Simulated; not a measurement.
# Calculated records

**HCl (Imm2): relaxing the cell for a phonon run**

The structure is tetragonal, space group I4mm (No. 107). The conventional cell has a = 3.915 Å, b = 3.915 Å, c = 5.300 Å, α = 90.00°, β = 90.00°, γ = 90.00°. Nearest to H lie 1 Cl at 1.30 Å. Nearest to Cl lie 1 H at 1.30 Å. Farther neighbours and most contacts between anions are not listed.

| Item | Value |
| --- | --- |
| method | DFT PBEsol, scalar-relativistic, plane waves, PAW |
| program | unnamed code |
| settings of one run | cutoff 420 eV, 8×8×8 k-mesh, fixed occupations |
| cost | 4 runs, 25 s in all on 4 threads of Arm Neoverse V2, shared host (the runs of this entry) |
| notes | Molecules or layers are held here by dispersion, which a functional without a dispersion term lacks, so the volume and the soft modes are poorly fixed (LDA binds such crystals far too tightly, GGAs too loosely). The relaxed cell left the space group of the starting entry, even within 0.1 Å, so it may not be the phase that the entry, or a measurement on it, describes. |
| space group after relaxation (within 0.01 Å) | I4mm |
| lattice constant a | 3.915 Å |
| lattice constant b | 3.915 Å |
| lattice constant c | 5.300 Å |
| volume per atom | 20.3 Å³ |
| gap on the k-mesh | 5.06 eV |

The largest force component left is 0.46 meV/Å and the pressure is -0.003 GPa, within the tolerances set. The cell now holds 20.31 Å³/atom. Within 0.01 Å the structure now has space group I4mm, not the Imm2 of the start. The relaxation keeps the symmetry of its start, so it says nothing on stability against lower symmetry.

[Hosts, paths, dates, database ids (printed as entryN), source tags and the programs' standing remarks are cut or masked in the printed files.]
